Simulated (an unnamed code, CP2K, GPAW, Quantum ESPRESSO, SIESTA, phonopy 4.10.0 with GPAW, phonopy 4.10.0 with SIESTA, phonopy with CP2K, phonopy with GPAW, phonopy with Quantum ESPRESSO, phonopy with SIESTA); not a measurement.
# SrCl2 (Fm-3m): frozen phonons in the unit cell, part 2 of 3

Wanted: relaxed cell and Γ modes of SrCl2 (Fm-3m), from more than one program.

Quantum ESPRESSO 7.5; DFT PBE, scalar-relativistic, plane waves, SSSP efficiency pseudopotentials (first level; the others are named where they enter).

So far, highest optical zone-centre mode (no LO-TO term) (cm⁻¹): step 5 (force constants by phonopy, Quantum ESPRESSO PBE (own cell)) 171.

### Step 7. From forces to phonons, GPAW PBE

Level of this step: DFT PBE, scalar-relativistic, plane waves, GPAW PAW setups (phonopy 4.10.0 with GPAW).

File phonons.py:

```python
import numpy as np
import phonopy

ph = phonopy.load('phonopy_disp.yaml', produce_fc=False, is_nac=False)
f = np.load('forces.npy')
ph.forces = f - f.mean(axis=1, keepdims=True)
ph.produce_force_constants()
ph.symmetrize_force_constants()
ph.run_qpoints([[0, 0, 0]])
print('THz', np.round(ph.qpoints.frequencies[0], 3))
ph.set_irreps([0, 0, 0], degeneracy_tolerance=0.05)
ph.show_irreps()
```

The run is started by

```
python phonons.py
```

What it wrote:

```text
THz [-0.    -0.     0.     3.835  3.835  3.835  5.148  5.148  5.148]

-------------------------------
  Irreducible representations
-------------------------------
q-point: [0. 0. 0.]
Point group: m-3m
Point group at q-point: m-3m

Original rotation matrices:

     1         2         3         4         5         6
 --------  --------  --------  --------  --------  --------
  1  0  0  -1  0  0   1  1  1  -1 -1 -1   0  1  0   0 -1  0
  0  1  0   0 -1  0   0  0 -1   0  0  1   1  0  0  -1  0  0
  0  0  1   0  0 -1  -1  0  0   1  0  0  -1 -1 -1   1  1  1

     7         8         9        10        11        12
 --------  --------  --------  --------  --------  --------
  0  0 -1   0  0  1   0  0  1   0  0 -1  -1  0  0   1  0  0
  1  1  1  -1 -1 -1  -1 -1 -1   1  1  1   0 -1  0   0  1  0
  0 -1  0   0  1  0   1  0  0  -1  0  0   1  1  1  -1 -1 -1

    13        14        15        16        17        18
 --------  --------  --------  --------  --------  --------
 -1 -1 -1   1  1  1   0 -1  0   0  1  0   0  0  1   0  0 -1
  0  0  1   0  0 -1  -1  0  0   1  0  0   0  1  0   0 -1  0
  0  1  0   0 -1  0   0  0 -1   0  0  1  -1 -1 -1   1  1  1

    19        20        21        22        23        24
 --------  --------  --------  --------  --------  --------
 -1  0  0   1  0  0  -1 -1 -1   1  1  1   0 -1  0   0  1  0
  0  0 -1   0  0  1   1  0  0  -1  0  0   1  1  1  -1 -1 -1
  0 -1  0   0  1  0   0  0  1   0  0 -1  -1  0  0   1  0  0

    25        26        27        28        29        30
 --------  --------  --------  --------  --------  --------
  1  0  0  -1  0  0   1  1  1  -1 -1 -1   0  1  0   0 -1  0
 -1 -1 -1   1  1  1   0 -1  0   0  1  0   0  0  1   0  0 -1
  0  1  0   0 -1  0   0  0 -1   0  0  1   1  0  0  -1  0  0

    31        32        33        34        35        36
 --------  --------  --------  --------  --------  --------
  0  0 -1   0  0  1  -1 -1 -1   1  1  1   0 -1  0   0  1  0
[...]
37        38        39        40        41        42
 --------  --------  --------  --------  --------  --------
[...]
43        44        45        46        47        48
 --------  --------  --------  --------  --------  --------
[...]
Transformation matrix:

-0.500  0.000 -0.500
 0.000  0.500  0.500
 0.500  0.500  0.000

Rotation matrices after transformation matrix:

     E         i        C4        S4       C4^2       sgh
 --------  --------  --------  --------  --------  --------
[...]
C4        S4       C4^2       sgh       C2        sgd
 --------  --------  --------  --------  --------  --------
[...]
C4^2       sgh       C2        sgd       C3        S6
 --------  --------  --------  --------  --------  --------
[...]
C2        sgd       C3        S6        C4        S4
 --------  --------  --------  --------  --------  --------
[...]
C3        S6        C2        sgd       C3        S6
 --------  --------  --------  --------  --------  --------
[...]
C4        S4        C3        S6        C4        S4
 --------  --------  --------  --------  --------  --------
[...]
0  1  0   0 -1  0   0  0  1   0  0 -1   0  0  1   0  0 -1
  1  0  0  -1  0  0   1  0  0  -1  0  0   0 -1  0   0  1  0

    C3        S6        C2        sgd       C3        S6
 --------  --------  --------  --------  --------  --------
  0 -1  0   0  1  0  -1  0  0   1  0  0   0 -1  0   0  1  0
  0  0  1   0  0 -1   0  0  1   0  0 -1   0  0 -1   0  0  1
 -1  0  0   1  0  0   0  1  0   0 -1  0   1  0  0  -1  0  0

    C2        sgd       C3        S6        C4        S4
 --------  --------  --------  --------  --------  --------
 -1  0  0   1  0  0   0  1  0   0 -1  0   1  0  0  -1  0  0
  0  0 -1   0  0  1   0  0 -1   0  0  1   0  0 -1   0  0  1
  0 -1  0   0  1  0  -1  0  0   1  0  0   0  1  0   0 -1  0

Character table:

  1 (   0.000): T1u
    ( 3,   0.0) ( 3, 180.0) ( 1,   0.0) ( 1, 180.0) ( 1, 180.0) ( 1,   0.0)
    ( 1,   0.0) ( 1, 180.0) ( 1, 180.0) ( 1,   0.0) ( 1, 180.0) ( 1,   0.0)
    ( 1, 180.0) ( 1,   0.0) ( 1, 180.0) ( 1,   0.0) ( 0,   0.0) ( 0,   0.0)
    ( 1, 180.0) ( 1,   0.0) ( 0,   0.0) ( 0,   0.0) ( 1,   0.0) ( 1, 180.0)
    ( 0,   0.0) ( 0,   0.0) ( 1, 180.0) ( 1,   0.0) ( 0,   0.0) ( 0,   0.0)
    ( 1,   0.0) ( 1, 180.0) ( 0,   0.0) ( 0,   0.0) ( 1,   0.0) ( 1, 180.0)
    ( 0,   0.0) ( 0,   0.0) ( 1, 180.0) ( 1,   0.0) ( 0,   0.0) ( 0,   0.0)
    ( 1, 180.0) ( 1,   0.0) ( 0,   0.0) ( 0,   0.0) ( 1,   0.0) ( 1, 180.0)

  4 (   3.835): T1u
    ( 3,   0.0) ( 3, 180.0) ( 1,   0.0) ( 1, 180.0) ( 1, 180.0) ( 1,   0.0)
    ( 1,   0.0) ( 1, 180.0) ( 1, 180.0) ( 1,   0.0) ( 1, 180.0) ( 1,   0.0)
    ( 1, 180.0) ( 1,   0.0) ( 1, 180.0) ( 1,   0.0) ( 0,   0.0) ( 0,   0.0)
    ( 1, 180.0) ( 1,   0.0) ( 0,   0.0) ( 0,   0.0) ( 1,   0.0) ( 1, 180.0)
    ( 0,   0.0) ( 0,   0.0) ( 1, 180.0) ( 1,   0.0) ( 0,   0.0) ( 0,   0.0)
    ( 1,   0.0) ( 1, 180.0) ( 0,   0.0) ( 0,   0.0) ( 1,   0.0) ( 1, 180.0)
    ( 0,   0.0) ( 0,   0.0) ( 1, 180.0) ( 1,   0.0) ( 0,   0.0) ( 0,   0.0)
    ( 1, 180.0) ( 1,   0.0) ( 0,   0.0) ( 0,   0.0) ( 1,   0.0) ( 1, 180.0)

  7 (   5.148): T2g
    ( 3,   0.0) ( 3,   0.0) ( 1, 180.0) ( 1, 180.0) ( 1, 180.0) ( 1, 180.0)
    ( 1, 180.0) ( 1, 180.0) ( 1, 180.0) ( 1, 180.0) ( 1,   0.0) ( 1,   0.0)
    ( 1, 180.0) ( 1, 180.0) ( 1,   0.0) ( 1,   0.0) ( 0,   0.0) ( 0,   0.0)
    ( 1,   0.0) ( 1,   0.0) ( 0,   0.0) ( 0,   0.0) ( 1, 180.0) ( 1, 180.0)
    ( 0,   0.0) ( 0,   0.0) ( 1,   0.0) ( 1,   0.0) ( 0,   0.0) ( 0,   0.0)
    ( 1, 180.0) ( 1, 180.0) ( 0,   0.0) ( 0,   0.0) ( 1, 180.0) ( 1, 180.0)
    ( 0,   0.0) ( 0,   0.0) ( 1,   0.0) ( 1,   0.0) ( 0,   0.0) ( 0,   0.0)
    ( 1,   0.0) ( 1,   0.0) ( 0,   0.0) ( 0,   0.0) ( 1, 180.0) ( 1, 180.0)
```

Numbers from this step:

```yaml
highest_optical_zone_centre_mode_no_lo_to_term: 171.7 cm⁻¹
lowest_optical_zone_centre_mode: 127.9 cm⁻¹
```

No LO-TO term; unit eigenvectors of the mass-weighted matrix. Modes at Γ, with each element's share of the kinetic energy:

```tsv
mode	frequency (cm⁻¹)	symmetry	Sr %	Cl %
1	0.0	T1u	55	45
2	0.0	T1u	55	45
3	0.0	T1u	55	45
4	127.9	T1u	45	55
5	127.9	T1u	45	55
6	127.9	T1u	45	55
7	171.7	T2g	0	100
8	171.7	T2g	0	100
9	171.7	T2g	0	100
```

The highest optical mode goes from 171.0 cm⁻¹ in the first level to 171.7 cm⁻¹ in the same cell.

### Step 8. The two compared: Quantum ESPRESSO PBE SSSP efficiency 45 (own cell) and GPAW PBE 600

Modes are matched by rank at each shared wavevector, so modes of unlike symmetry can be paired where their order differs.

Numbers from this step:

- root-mean-square difference: 1.59 cm⁻¹
- largest difference: 2.13 cm⁻¹

Mode numbers are those of the first run; the acoustic modes at Γ are left out. Frequencies side by side, by row:

```tsv
q (reciprocal lattice)	mode	Quantum ESPRESSO PBE SSSP efficiency 45 (own cell) (cm⁻¹)	GPAW PBE 600 (cm⁻¹)
0 0 0	4	125.8	127.9
0 0 0	5	125.8	127.9
0 0 0	6	125.8	127.9
0 0 0	7	171	171.7
0 0 0	8	171	171.7
0 0 0	9	171	171.7
```

The largest difference on the solved modes is 2.1 cm⁻¹, 1.2 % of the first level's highest frequency.

### Step 9. The level's own cell, SIESTA PBE TZP

A level has its own equilibrium cell, which is sought here; levels that aren't relaxed below take the first one's cell. Strictly confined atomic orbitals (TZP) keep the basis small; forces then carry an error of the basis and a ripple from the real-space grid.

This step: DFT PBE, numerical atomic orbitals (TZP), PseudoDojo norm-conserving pseudopotentials converted to PSML (SIESTA 5.4.2).

File relax.py:

```python
import os
import numpy as np
from ase.io import read, write
from ase.units import Rydberg
from ase.calculators.siesta import Siesta
from ase.calculators.siesta.parameters import Species
from ase.constraints import FixSymmetry
from ase.optimize import BFGS
from ase.filters import FrechetCellFilter

def calculator(label):
    return Siesta(label='siesta', directory=label, command='mpirun -n 4 siesta < PREFIX.fdf > PREFIX.out', xc='PBE', basis_set='TZP',
                  energy_shift=0.002 * Rydberg, mesh_cutoff=800 * Rydberg, spin='non-polarized', pseudo_path=os.path.abspath('pseudo'), symlink_pseudos=True,
                  species=[Species(symbol=e, basis_set='TZP', pseudopotential=e + '.psml') for e in ['Sr', 'Cl']],
                  fdf_arguments={'kgrid.MonkhorstPack': ['6 0 0 0.0', '0 6 0 0.0', '0 0 6 0.0'], 'SCF.DM.Tolerance': 1e-6, 'MaxSCFIterations': 200, 'SCF.MustConverge': True,
                                 'ElectronicTemperature': '0.01 eV', 'SCF.Mixer.Weight': 0.2, 'SCF.Mixer.History': 8, 'Diag.ParallelOverK': True,
                                 'Grid.CellSampling': ['0.5 0.5 0.0', '0.5 0.0 0.5', '0.0 0.5 0.5']})

atoms = read('POSCAR')
atoms.set_constraint(FixSymmetry(atoms, symprec=1e-3))
atoms.calc = calculator('relax')
opt = BFGS(FrechetCellFilter(atoms), trajectory='relax.traj')
if not opt.run(fmax=0.002, steps=80):
    raise RuntimeError('relaxation not converged')
print('cell', atoms.cell.cellpar().round(4), 'volume per atom', round(atoms.get_volume() / len(atoms), 4))
```

File POSCAR:

```
Sr Cl
 1.0000000000000000
    -3.5199053000000000    0.0000000000000000    3.5199053000000005
     0.0000000000000000    3.5199052999999991    3.5199053000000005
    -3.5199053000000000    3.5199052999999987    0.0000000000000000
 Sr  Cl 
   1   2
Direct
  0.0000000000000000  0.0000000000000000  0.0000000000000000
  0.7500000000000000  0.7499999999999998  0.7500000000000000
  0.2500000000000001  0.2499999999999999  0.2500000000000000
```

The run is started by

```
python relax.py
```

What it wrote:

```text
[clock times left out]
Step          Energy          fmax
BFGS:    0    -1830.278053        0.477999
BFGS:    1    -1830.287306        0.426805
BFGS:    2    -1830.325170        0.023535
BFGS:    3    -1830.325289        0.001710
cell [ 5.0905  5.0905  5.0905 60.     60.     60.    ] volume per atom 31.091
```

Step by step:

```tsv
step	energy less that of the first step (eV)	volume (Å³)
1	0.0000	87.22
2	-0.0093	87.82
3	-0.0471	92.96
4	-0.0472	93.27
```

```tsv
conventional cell, symmetrised	before	after	change
a (Å)	7.040	7.199	+2.3 %
b (Å)	7.040	7.199	+2.3 %
c (Å)	7.040	7.199	+2.3 %
volume (Å³/atom)	29.07	31.09	+6.9 %
```

The relaxed structure:

```
Sr Cl
1.0
    -3.59950    0.00000    3.59950
     0.00000    3.59950    3.59950
    -3.59950    3.59950    0.00000
Sr Cl
1 2
Direct
  0.00000 0.00000 0.00000
  0.75000 0.75000 0.75000
  0.25000 0.25000 0.25000
```

Worked out from the results:

```
volume per atom : 31.09 Å³
```

Its volume is 6.9 % above that of the first level, more than one functional should allow: the basis or the potentials of one of the two are at fault.

### Step 10. Displaced cells, SIESTA PBE TZP (own cell)

File forces.py:

```python
import os
import numpy as np
from ase.io import read, write
from ase.units import Rydberg
from ase.calculators.siesta import Siesta
from ase.calculators.siesta.parameters import Species
from glob import glob

def calculator(label):
    return Siesta(label='siesta', directory=label, command='mpirun -n 4 siesta < PREFIX.fdf > PREFIX.out', xc='PBE', basis_set='TZP',
                  energy_shift=0.002 * Rydberg, mesh_cutoff=800 * Rydberg, spin='non-polarized', pseudo_path=os.path.abspath('pseudo'), symlink_pseudos=True,
                  species=[Species(symbol=e, basis_set='TZP', pseudopotential=e + '.psml') for e in ['Sr', 'Cl']],
                  fdf_arguments={'kgrid.MonkhorstPack': ['6 0 0 0.0', '0 6 0 0.0', '0 0 6 0.0'], 'SCF.DM.Tolerance': 1e-6, 'MaxSCFIterations': 200, 'SCF.MustConverge': True,
                                 'ElectronicTemperature': '0.01 eV', 'SCF.Mixer.Weight': 0.2, 'SCF.Mixer.History': 8, 'Diag.ParallelOverK': True,
                                 'Grid.CellSampling': ['0.5 0.5 0.0', '0.5 0.0 0.5', '0.0 0.5 0.5']})

forces = []
for name in sorted(glob('POSCAR-*')):
    atoms = read(name, format='vasp')
    atoms.calc = calculator(name.replace('POSCAR', 'disp'))
    forces.append(atoms.get_forces())
    print(name, 'energy', round(atoms.get_potential_energy(), 6), 'eV  largest force', round(float(abs(forces[-1]).max()), 5), 'eV/A', flush=True)
np.save('forces.npy', np.array(forces))
```

File POSCAR:

```
Sr Cl
 1.0000000000000000
    -3.5994976999999988    0.0000000000000000    3.5994976999999992
     0.0000000000000000    3.5994976999999997    3.5994976999999992
    -3.5994976999999988    3.5994976999999997    0.0000000000000000
 Sr  Cl 
   1   2
Direct
  0.0000000000000000  0.0000000000000000 -0.0000000000000000
  0.7500000000000001  0.7499999999999999  0.7499999999999999
  0.2500000000000001  0.2500000000000000  0.2500000000000000
```

File displace.py:

```python
import phonopy
from phonopy.interface.calculator import read_crystal_structure, write_supercells_with_displacements

cell, info = read_crystal_structure('POSCAR', interface_mode='vasp')
ph = phonopy.Phonopy(cell, supercell_matrix=[1, 1, 1], primitive_matrix='P')
ph.generate_displacements(distance=0.01)
write_supercells_with_displacements('vasp', ph.supercell, ph.supercells_with_displacements)
ph.save('phonopy_disp.yaml')
print(len(ph.supercells_with_displacements), 'displaced supercells of', len(ph.supercell), 'atoms')
```

The run is started by

```
python displace.py
python forces.py
```

What it wrote:

```text
POSCAR-001 energy -1830.325111 eV  largest force 0.02518 eV/A
POSCAR-002 energy -1830.325149 eV  largest force 0.01992 eV/A
```

Hardware: 4 MPI ranks.

Numbers from this step:

| Item | Value |
| --- | --- |
| net force left over, by displaced cell | 1.20e-4, 1.50e-4 eV/Å |

The largest force components lie between 0.020 and 0.025 eV/Å.

### Step 11. Force constants by phonopy, SIESTA PBE TZP (own cell)

phonons.py is that of step 7.

The run is started by

```
python phonons.py
```

What it wrote:

```text
THz [-0.    -0.     0.     4.715  4.715  4.715  5.164  5.164  5.164]

-------------------------------
  Irreducible representations
-------------------------------
q-point: [0. 0. 0.]
Point group: m-3m
Point group at q-point: m-3m

Original rotation matrices:

     1         2         3         4         5         6
 --------  --------  --------  --------  --------  --------
  1  0  0  -1  0  0   1  1  1  -1 -1 -1   0  1  0   0 -1  0
  0  1  0   0 -1  0   0  0 -1   0  0  1   1  0  0  -1  0  0
  0  0  1   0  0 -1  -1  0  0   1  0  0  -1 -1 -1   1  1  1

     7         8         9        10        11        12
 --------  --------  --------  --------  --------  --------
[...]
13        14        15        16        17        18
 --------  --------  --------  --------  --------  --------
[...]
37        38        39        40        41        42
[...]
43        44        45        46        47        48
[...]
Transformation matrix:

-0.500  0.000 -0.500
 0.000  0.500  0.500
 0.500  0.500  0.000

[...]
C4        S4       C4^2       sgh       C2        sgd
[...]
C4^2       sgh       C2        sgd       C3        S6
[...]
C2        sgd       C3        S6        C4        S4
[...]
C3        S6        C2        sgd       C3        S6
[...]
C4        S4        C3        S6        C4        S4
[...]
C3        S6        C2        sgd       C3        S6
 --------  --------  --------  --------  --------  --------
[...]
C2        sgd       C3        S6        C4        S4
 --------  --------  --------  --------  --------  --------
[...]
0  0 -1   0  0  1   0  0 -1   0  0  1   0  0 -1   0  0  1
  0 -1  0   0  1  0  -1  0  0   1  0  0   0  1  0   0 -1  0

Character table:

  1 (  -0.000): T1u
    ( 3,   0.0) ( 3, 180.0) ( 1,   0.0) ( 1, 180.0) ( 1, 180.0) ( 1,   0.0)
    ( 1,   0.0) ( 1, 180.0) ( 1, 180.0) ( 1,   0.0) ( 1, 180.0) ( 1,   0.0)
    ( 1, 180.0) ( 1,   0.0) ( 1, 180.0) ( 1,   0.0) ( 0,   0.0) ( 0,   0.0)
[...]
4 (   4.715): T1u
[...]
7 (   5.164): T2g
[...]
( 0,   0.0) ( 0,   0.0) ( 1,   0.0) ( 1,   0.0) ( 0,   0.0) ( 0,   0.0)
    ( 1,   0.0) ( 1,   0.0) ( 0,   0.0) ( 0,   0.0) ( 1, 180.0) ( 1, 180.0)
```

Numbers from this step:

- highest optical zone-centre mode (no LO-TO term): 172.2 cm⁻¹
- lowest optical zone-centre mode: 157.3 cm⁻¹

No LO-TO term; unit eigenvectors of the mass-weighted matrix. Modes at Γ, with each element's share of the kinetic energy:

```tsv
mode	frequency (cm⁻¹)	symmetry	Sr %	Cl %
1	0.0	T1u	55	45
2	0.0	T1u	55	45
3	0.0	T1u	55	45
4	157.3	T1u	45	55
5	157.3	T1u	45	55
6	157.3	T1u	45	55
7	172.2	T2g	0	100
8	172.2	T2g	0	100
9	172.2	T2g	0	100
```

Displacements in mode 5 (157.3 cm⁻¹), the largest set to 1:
```
Sr1  0.00  0.00  0.81
Cl2  0.00  0.00 -1.00
Cl3  0.00  0.00 -1.00
```

Displacements in mode 8 (172.2 cm⁻¹), the largest set to 1:
```
Sr1  0.00  0.00  0.00
Cl2  0.00  0.00  1.00
Cl3  0.00  0.00 -1.00
```

The highest optical mode goes from 171.0 cm⁻¹ in the first level to 172.2 cm⁻¹, in a cell 6.9 % larger.

### Step 12. Side by side: Quantum ESPRESSO PBE SSSP efficiency 45 (own cell) and SIESTA PBE TZP (own cell)

Numbers from this step:

* root-mean-square difference: 22.29 cm⁻¹
* largest difference: 31.5 cm⁻¹

Optical modes, paired by symmetry label. Frequencies side by side, by row:

```tsv
q (reciprocal lattice)	mode	Quantum ESPRESSO PBE SSSP efficiency 45 (own cell) (cm⁻¹)	SIESTA PBE TZP (own cell) (cm⁻¹)
0 0 0	4	125.8	157.3
0 0 0	5	125.8	157.3
0 0 0	6	125.8	157.3
0 0 0	7	171	172.2
0 0 0	8	171	172.2
0 0 0	9	171	172.2
```

The largest difference on the solved modes is 31.5 cm⁻¹, 18 % of the first level's highest frequency, on a mode that goes from 126 to 157 cm⁻¹. With one functional a miss of this size is no scatter between programs: it points to the atomic-orbital basis or the pseudopotentials of the second run.

[end of part 2 of 3]

[Host names and launcher messages were left out of these logs when they were recorded.]

[Logs are printed without paths, hosts, clocks, repeated set-up lines and the standing remarks that a program may print on its own settings, such as how far it seeks lower states.]

[Hosts, paths, dates, database ids (printed as entryN), source tags and the programs' standing remarks are cut or masked in the printed files.]
